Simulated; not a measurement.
**The vacancy V_F in LiF (Fm-3m) at charge +1**

Wanted: the geometry of V_F at charge +1 in LiF (Fm-3m), and the states that it brings. We take a cell of 64 host atoms with 1 F taken out.

Main program and level: unnamed code; plane-wave PAW DFT, PBEsol; relaxation and single points of a defect supercell at fixed charge in a uniform background.

### Step 1. The structure

The cell holds 63 atoms: 32 Li and 31 F. Its edges and angles: a = 8.013 Å, b = 8.013 Å, c = 8.013 Å, α = 90.0°, β = 90.0°, γ = 90.0°. It derives from LiF (space group Fm-3m). Nearest the centre at fractional (0.250, 0.500, 0.500): Li12 at 2.00 Å, Li27 at 2.00 Å, Li28 at 2.00 Å, Li19 at 2.00 Å, Li25 at 2.00 Å, Li56 at 2.00 Å, F14 at 2.83 Å, F8 at 2.83 Å. The cell carries charge +1.

The host's dielectric constants go in as inputs: 2.09 for the electrons alone, 9.46 with the ions, from a response run on this crystal (DFPT, PBEsol) at that run's own cell.

The cell's shortest repeat is 8.0 Å.

### Step 2. Geometry, PBEsol

Each atom starts 0.05 Å or so off its site in a random direction: a symmetric start keeps its symmetry, and would miss off-centre moves and Jahn–Teller distortions. Forces are taken at one point at (¼, ¼, ¼). The cell holds 1 electron fewer than the neutral one, with a uniform background that keeps it neutral on the whole.

qp1.relax/input.yaml

```yaml
crystal:
  lattice:
    - [8.0131754, 0.0, 0.0]
    - [0.0, 8.0131754, 0.0]
    - [0.0, 0.0, 8.0131754]
  atoms:
    - { symbol: Li, position: [0.0, 0.0, 0.0] }
    - { symbol: Li, position: [0.0, 0.25, 0.25] }
    - { symbol: Li, position: [0.25, 0.0, 0.25] }
    - { symbol: Li, position: [0.25, 0.25, 0.0] }
    - { symbol: F, position: [0.0, 0.0, 0.25] }
    - { symbol: F, position: [0.0, 0.25, 0.0] }
    - { symbol: F, position: [0.25, 0.0, 0.0] }
    - { symbol: F, position: [0.25, 0.25, 0.25] }
    - { symbol: Li, position: [0.0, 0.0, 0.5] }
    - { symbol: Li, position: [0.0, 0.25, 0.75] }
    - { symbol: Li, position: [0.25, 0.0, 0.75] }
    - { symbol: Li, position: [0.25, 0.25, 0.5] }
    - { symbol: F, position: [0.0, 0.0, 0.75] }
    - { symbol: F, position: [0.0, 0.25, 0.5] }
    - { symbol: F, position: [0.25, 0.0, 0.5] }
    - { symbol: F, position: [0.25, 0.25, 0.75] }
    - { symbol: Li, position: [0.0, 0.5, 0.0] }
    - { symbol: Li, position: [0.0, 0.75, 0.25] }
    - { symbol: Li, position: [0.25, 0.5, 0.25] }
    - { symbol: Li, position: [0.25, 0.75, 0.0] }
    - { symbol: F, position: [0.0, 0.5, 0.25] }
    - { symbol: F, position: [0.0, 0.75, 0.0] }
    - { symbol: F, position: [0.25, 0.5, 0.0] }
    - { symbol: F, position: [0.25, 0.75, 0.25] }
    - { symbol: Li, position: [0.0, 0.5, 0.5] }
    - { symbol: Li, position: [0.0, 0.75, 0.75] }
    - { symbol: Li, position: [0.25, 0.5, 0.75] }
    - { symbol: Li, position: [0.25, 0.75, 0.5] }
    - { symbol: F, position: [0.0, 0.5, 0.75] }
    - { symbol: F, position: [0.0, 0.75, 0.5] }
    - { symbol: F, position: [0.25, 0.75, 0.75] }
    - { symbol: Li, position: [0.5, 0.0, 0.0] }
    - { symbol: Li, position: [0.5, 0.25, 0.25] }
    - { symbol: Li, position: [0.75, 0.0, 0.25] }
    - { symbol: Li, position: [0.75, 0.25, 0.0] }
    - { symbol: F, position: [0.5, 0.0, 0.25] }
    - { symbol: F, position: [0.5, 0.25, 0.0] }
    - { symbol: F, position: [0.75, 0.0, 0.0] }
    - { symbol: F, position: [0.75, 0.25, 0.25] }
    - { symbol: Li, position: [0.5, 0.0, 0.5] }
    - { symbol: Li, position: [0.5, 0.25, 0.75] }
    - { symbol: Li, position: [0.75, 0.0, 0.75] }
    - { symbol: Li, position: [0.75, 0.25, 0.5] }
    - { symbol: F, position: [0.5, 0.0, 0.75] }
    - { symbol: F, position: [0.5, 0.25, 0.5] }
    - { symbol: F, position: [0.75, 0.0, 0.5] }
    - { symbol: F, position: [0.75, 0.25, 0.75] }
    - { symbol: Li, position: [0.5, 0.5, 0.0] }
    - { symbol: Li, position: [0.5, 0.75, 0.25] }
    - { symbol: Li, position: [0.75, 0.5, 0.25] }
    - { symbol: Li, position: [0.75, 0.75, 0.0] }
    - { symbol: F, position: [0.5, 0.5, 0.25] }
    - { symbol: F, position: [0.5, 0.75, 0.0] }
    - { symbol: F, position: [0.75, 0.5, 0.0] }
    - { symbol: F, position: [0.75, 0.75, 0.25] }
    - { symbol: Li, position: [0.5, 0.5, 0.5] }
    - { symbol: Li, position: [0.5, 0.75, 0.75] }
    - { symbol: Li, position: [0.75, 0.5, 0.75] }
    - { symbol: Li, position: [0.75, 0.75, 0.5] }
    - { symbol: F, position: [0.5, 0.5, 0.75] }
    - { symbol: F, position: [0.5, 0.75, 0.5] }
    - { symbol: F, position: [0.75, 0.5, 0.5] }
    - { symbol: F, position: [0.75, 0.75, 0.75] }
  host:
    repeats: [2, 2, 2]
    atoms:
      - { symbol: Li, position: [0.0, 0.0, 0.0] }
      - { symbol: Li, position: [0.0, 0.5, 0.5] }
      # ... 6 more atoms of the perfect host
total_charge: 1
basis:
  ecutwfc: 420
  xc_grid: 2
hamiltonian:
  xc: pbesol
  pseudopotentials: { kind: paw, paw: { folder: soft_1 }, xc_functional: pbe }
kpoints:
  mp_grid: { grid: [1, 1, 1], shift: [0.25, 0.25, 0.25] }
scf:
  occupations: { method: fixed }
  max_iter: 60
output:
  forces: true
  charged_corrections:
    epsilon: 2.09
    static_epsilon: 9.46
    defect_position: [0.25, 0.5, 0.5]
relax:
  f_tol: 0.02
  max_steps: 80
  random_displacement: { amplitude: 0.05, seed: 1546 }
checkpoint:
  write: "../qp1.relax.run"
  compress: false
  write_wavefunctions: true
  write_every: 100000
```

On the command line:

```
dft run input.yaml --threads 4 --pin off --max-ram 7536MiB --backend cpu --events-out ev --progress --plain --runs-dir out
```

Numbers of over 12 decimals in the logs are rounded to 6 here.

Output:

```text
[... repeated set-up lines and file paths are left out, and long positions are rounded to six places ...]
Engine: dft, x86_64-unknown-linux-gnu
Pseudopotentials: kind: paw
Pseudopotential: Li, paw, valence charge 3, recommended cutoff 420 eV (normal), soft_1/Li.paw
Pseudopotential: F, paw, valence charge 7, recommended cutoff 420 eV (normal), soft_1/F.paw
Functional definition: PBEsol
  exchange = pbesol_x
  correlation = pbesol_c
Crystal: 63 atoms, lattice volume = 514.534 Å³
Basis set: ecut = 420 eV, 10059 PW (Γ), exchange–correlation on 108×108×108 points (8 copies of the dense FFT grid, shifted against one another)
Bands: 219, of which v1, the nominal top of the filled ones, is band 156 counted from 1 (155 counted from 0)
Symmetry: 1 space group operations
k-points: 1
Non-local potential: Li, projectors of the file, l = 0: 3, l = 1: 2, l = 2: 1
Non-local potential: F, projectors of the file, l = 0: 2, l = 1: 2, l = 2: 1
PAW form: soft (Blöchl's): semilocal exchange-correlation on the pseudo side does not see the compensation charge
PAW frozen core: F, regenerated for the run's functional, and the local potential with it (the file was generated under x = pbe(κ = 0.804, μ = 0.219515), c = pbe(β = 0.066725))
PAW one-centre angular grid: Li, 110 points (default); XC on 64 Gauss nodes
PAW one-centre angular grid: F, 110 points (default); XC on 64 Gauss nodes
Initial density: superposition of atomic densities (chi_scale 0.1, normalization cell, long waves kept (reshape's long-wave potential 0.37 eV rms))
Initial wavefunctions: pseudopotential atomic-orbital guess
Functional: x = pbesol(κ = 0.804, μ = 0.123457), c = pbesol(β = 0.046)
SCF iter   1: F=—  HF=-31407.854794 eV  |F-HF|=—  |Δ(HF+E_count)|=         —  Δρ=6.21e-2  dr2=1.10e1  ethr=3.10e-3  ⟨swp⟩=4.0  Hψ=657  notcnv=0  defer=59
preconditioner: auto → Resta (q_TF=auto, 2.510 Å⁻¹)  ε∞=2.7  [insulator: Δε(μ)=4.653 eV  Ē_g=19.626 eV  n_scr=146 (ndim 8)  ℏωp=25.8 eV  f_vac=0.000  ε∞_Penn≈2.7]
SCF iter   2: F=—  HF=-31409.902867 eV  |F-HF|=—  |Δ(HF+E_count)|=    2.05e0  Δρ=3.45e-2  dr2=3.52e0  ethr=3.10e-3  ⟨swp⟩=3.0  Hψ=325  notcnv=0  defer=58
SCF iter   3: F=—  HF=-31411.003377 eV  |F-HF|=—  |Δ(HF+E_count)|=    1.10e0  Δρ=1.68e-2  dr2=7.85e-1  ethr=1.13e-3  ⟨swp⟩=2.0  Hψ=258  notcnv=0  defer=61
SCF iter   4: F=—  HF=-31410.857775 eV  |F-HF|=—  |Δ(HF+E_count)|=   1.46e-1  Δρ=2.17e-3  dr2=1.72e-2  ethr=2.51e-4  ⟨swp⟩=2.0  Hψ=283  notcnv=0  defer=61
SCF iter   5: F=—  HF=-31410.878886 eV  |F-HF|=—  |Δ(HF+E_count)|=   2.11e-2  Δρ=9.79e-4  dr2=3.02e-3  ethr=5.51e-6  ⟨swp⟩=3.0  Hψ=320  notcnv=0  defer=61
SCF iter   6: F=—  HF=-31410.879222 eV  |F-HF|=—  |Δ(HF+E_count)|=   3.36e-4  Δρ=2.84e-4  dr2=3.87e-4  ethr=9.68e-7  ⟨swp⟩=2.0  Hψ=335  notcnv=0  defer=61
SCF iter   7: F=—  HF=-31410.879519 eV  |F-HF|=—  |Δ(HF+E_count)|=   2.97e-4  Δρ=6.88e-5  dr2=4.66e-5  ethr=1.24e-7  ⟨swp⟩=2.0  Hψ=277  notcnv=0  defer=61
SCF iter   8: F=-31410.879590 eV  HF=-31410.879593 eV  |F-HF|=2.86e-6  |Δ(HF+E_count)|=   7.41e-5  Δρ=4.77e-5  dr2=7.60e-6  ethr=3.21e-9  ⟨swp⟩=3.0  Hψ=537  notcnv=0
SCF 1 converged in 8 iterations: F = -31410.879590 eV  dr2 = 7.60e-6
  greatest PAW one-centre occupation: 1.000 electrons in one spin orbital (limit 2), on the Li atom at site 56 (counted from 0), in its partial waves of l = 0
relax step   1: F+E_penalty+E_count = -31410.87958994 eV  Δ(F+E_penalty+E_count) = +0.000e0 eV  max|allowed force component| = 1.716e0 eV/Å  Δτ_max = 0.0000 Å  (8 SCF iters, dr2 threshold 1.00e-5 eV, accepted)
[... the SCF cycles and remarks between the steps are left out from here to the last step ...]
relax step   2: F+E_penalty+E_count = -31412.09644850 eV  Δ(F+E_penalty+E_count) = -1.217e0 eV  max|allowed force component| = 7.088e-1 eV/Å  Δτ_max = 0.1429 Å  (6 SCF iters, dr2 threshold 1.00e-4 eV, accepted)
relax step   3: F+E_penalty+E_count = -31412.46730661 eV  Δ(F+E_penalty+E_count) = -3.709e-1 eV  max|allowed force component| = 6.225e-2 eV/Å  Δτ_max = 0.1027 Å  (6 SCF iters, dr2 threshold 3.14e-5 eV, accepted)
SCF iter   1: F=—  HF=-31412.470200 eV  |F-HF|=—  |Δ(HF+E_count)|=         —  Δρ=1.60e-3  dr2=6.79e-3  ethr=1.81e-5  ⟨swp⟩=5.0  Hψ=403  notcnv=0  defer=61
SCF iter   2: F=—  HF=-31412.471849 eV  |F-HF|=—  |Δ(HF+E_count)|=   1.65e-3  Δρ=8.44e-4  dr2=2.07e-3  ethr=2.18e-6  ⟨swp⟩=2.0  Hψ=228  notcnv=0  defer=61
SCF iter   3: F=—  HF=-31412.472523 eV  |F-HF|=—  |Δ(HF+E_count)|=   6.73e-4  Δρ=1.96e-4  dr2=1.18e-4  ethr=6.65e-7  ⟨swp⟩=2.0  Hψ=298  notcnv=0  defer=61
SCF iter   4: F=—  HF=-31412.472537 eV  |F-HF|=—  |Δ(HF+E_count)|=   1.45e-5  Δρ=4.96e-5  dr2=7.01e-6  ethr=3.79e-8  ⟨swp⟩=2.0  Hψ=289  notcnv=0  defer=54
SCF iter   5: F=—  HF=-31412.473078 eV  |F-HF|=—  |Δ(HF+E_count)|=   5.41e-4  Δρ=2.62e-5  dr2=1.81e-6  ethr=2.25e-9  ⟨swp⟩=2.0  Hψ=323  notcnv=0  defer=61
SCF iter   6: F=—  HF=-31412.473079 eV  |F-HF|=—  |Δ(HF+E_count)|=   9.82e-7  Δρ=1.15e-5  dr2=3.35e-7  ethr=5.79e-10  ⟨swp⟩=2.0  Hψ=302  notcnv=0  defer=61
SCF iter   7: F=-31412.473080 eV  HF=-31412.473080 eV  |F-HF|=4.35e-8  |Δ(HF+E_count)|=   2.67e-7  Δρ=4.43e-6  dr2=7.11e-8  ethr=3.21e-11  ⟨swp⟩=4.0  Hψ=548  notcnv=0
SCF 4 converged in 7 iterations: F = -31412.473080 eV  dr2 = 7.11e-8
relax step   4: F+E_penalty+E_count = -31412.47307955 eV  Δ(F+E_penalty+E_count) = -5.773e-3 eV  max|allowed force component| = 1.471e-3 eV/Å  Δτ_max = 0.0127 Å  (7 SCF iters, accepted)
NSCF: frozen V_eff on 1 k-points
the band table was solved once a step of the walk had ended and its energy, with any forces and stress, was formed, with the checks that follow a solve (1045 applications of the Hamiltonian). They found nothing against the state; [...]
SCF converged after 7 iterations
Free energy (F): -31412.473080 eV
Harris-Foulkes:  -31412.473080 eV  (|F-HF|=4.35e-8)
Internal energy: -31412.473080 eV  (E = F + TS)
E sigma→0 (E₀):  -31412.473080 eV
Fermi energy:    0.830106 eV
--- Per-component energies (eV) ---
  E_band       = -3720.240295
  E_kinetic    = 6692.956603
  E_local      = -20779.528400  (includes V_loc(G=0)·N_el)
  E_nonlocal   = 2091.311138
  E_hartree    = 7250.475776
  E_xc         = -2663.082144
  E_vxc        = -3440.230831  (∫ρ·V_xc dr)
  E_paw        = -6869.485899  (= ΣΔE_a)
  E_vpaw       = -2785.730130  (= ΣTr[D̂ρ^β])
  E_aug_tail   = 0.030725  (compensation charges beyond the density's cutoff)
  E_ewald      = -17136.466602
  E_core_change = 1.315723  (= ΣΔE_core)
  E_smearing   = -0.000000  (= −TS)
  E_closure    = -0.000000  (closes the sum)
  E_deformation_potential = 15.607207  (in the stress; not in F)
  Σ components = -31412.473080   (vs F -31412.473080, Δ=0.00e0)
--- Forces (eV/Å), atoms counted from 1 ---
  atom   1  Li     0.00094970    -0.00015178    -0.00030070
  atom   2  Li     0.00061127     0.00061063     0.00004004
  [... 5 atoms left out ...]
  atom   8  F     -0.00009869     0.00029074     0.00063297
  [... 3 atoms left out ...]
  atom  12  Li    -0.00109318     0.00091877    -0.00073560
  [... 1 atom left out ...]
  atom  14  F      0.00036579     0.00068349     0.00016230
  [... 4 atoms left out ...]
  atom  19  Li    -0.00072433    -0.00043531     0.00075539
  [... 4 atoms left out ...]
  atom  24  F     -0.00013894    -0.00082400     0.00044594
  atom  25  Li     0.00111119     0.00006841     0.00067772
  [... 1 atom left out ...]
  atom  27  Li     0.00027745     0.00024242    -0.00056538
  atom  28  Li     0.00033612    -0.00081429     0.00013339
  [... 2 atoms left out ...]
  atom  31  F     -0.00018009    -0.00054304     0.00009827
  [... 24 atoms left out ...]
  atom  56  Li    -0.00051106     0.00034379    -0.00093938
  [... 7 atoms left out ...]
  max |Σ_I F_I| component: 1.10e-4 eV/Å
--- Charged-cell corrections in eV (Makov–Payne, q = +1.000 e, ε = 9.460) ---
  F (periodic)     = -31412.473080  (uncorrected; the corrections below are reported, never added to it)
  E_corr1          = +0.269483  (monopole, q²α_M/2εL)
  F Makov-Payne    = -31412.203597  (F + E_corr1; no measured alignment; for a localised charge, not one spread in a band: unchecked)
  no potential alignment in this run, which stands beside a crystal: run the host's input off dft write-host-input, and read the two finished runs by dft place-levels (neither reads a slab, a wire or a sheet, whose cell leaves a vacuum)
--- Band table (eV) ---
  k-point 0: bands = ["-39.3842", "-39.3746", "-39.3745", "-39.3717", [... 211 left out ...] "18.1784", "18.3090", "18.5121", "18.5124"]
--- Relaxed structure (4 steps of the walk, 4 accepted, 0 SCFs on fresh bases) ---
  F+E_penalty+E_count = -31412.47307955 eV   max|allowed force component| = 1.471e-3 eV/Å
  atoms:
    - { symbol: Li, position: [-0.001456, -0.000666, 0.000382] }
    - { symbol: Li, position: [0.000134, 0.249400, 0.250458] }
    [... 5 atoms left out ...]
    - { symbol: F, position: [0.250091, 0.255374, 0.256394] }
    [... 3 atoms left out ...]
    - { symbol: Li, position: [0.250129, 0.226149, 0.500383] }
    [... 1 atom left out ...]
    - { symbol: F, position: [0.006110, 0.255350, 0.500364] }
    [... 4 atoms left out ...]
    - { symbol: Li, position: [0.250116, 0.499348, 0.227185] }
    [... 4 atoms left out ...]
    - { symbol: F, position: [0.250079, 0.743348, 0.256362] }
    - { symbol: Li, position: [-0.023120, 0.499300, 0.500305] }
    [... 1 atom left out ...]
    - { symbol: Li, position: [0.250051, 0.499323, 0.773539] }
    - { symbol: Li, position: [0.250063, 0.772525, 0.500360] }
    [... 2 atoms left out ...]
    - { symbol: F, position: [0.250072, 0.743295, 0.744312] }
    [... 24 atoms left out ...]
    - { symbol: Li, position: [0.523245, 0.499342, 0.500443] }
    [... 7 atoms left out ...]
```

Elapsed: 18 s, on 4 threads of AMD EPYC 7B13 (Zen 3), shared host; peak memory 0.96 GiB.

Step by step:

```
step  energy less that of the first step (eV)  largest force component (eV/Å)
   1                                   0.0000                          1.7164
   2                                  -1.2169                          0.7088
   3                                  -1.5877                          0.0622
   4                                  -1.5935                          0.0015
```

The atoms that moved most (Å, from the sites as typed, ahead of the random displacement, the mean shift of all atoms taken out):

```
atom      dx      dy      dz  length
Li25  -0.186   0.000   0.000   0.186
Li28   0.000   0.186   0.000   0.186
Li19   0.000   0.000  -0.186   0.186
Li12   0.000  -0.186   0.000   0.186
Li27   0.000   0.000   0.186   0.186
Li56   0.186   0.000   0.001   0.186
 F31   0.000  -0.048  -0.049   0.069
 F60  -0.048   0.000  -0.048   0.068
```

The largest force component ends at 0.0015 eV/Å, within the tolerance of 0.02 eV/Å. The energy fell by 1.59 eV, counted from the randomly displaced start.

Neighbours of the ideal centre at the end:

```
atom  distance (Å)
Li28         2.184
Li19         2.186
Li25         2.189
Li56         2.190
Li27         2.192
Li12         2.194
 F24         2.759
 F30         2.761
 F61         2.761
 F21         2.762
 F31         2.763
 F52         2.763
  F8         2.766
 F29         2.767
 F60         2.767
 F14         2.768
```

(Continued in part 2 of 2.)

[Logs are printed without paths, hosts, clocks, repeated set-up lines and the standing remarks that a program may print on its own settings, such as how far it seeks lower states.]

[Hosts, paths, dates, database ids (printed as entryN), source tags and the programs' standing remarks are cut or masked in the printed files.]

[A defect's name tells the site on which it was built; relaxed atoms can leave that site.]

[For some hosts the program warned that the k-mesh of the response run may be too coarse for force constants and the static dielectric constant; such warnings are not shown here.]
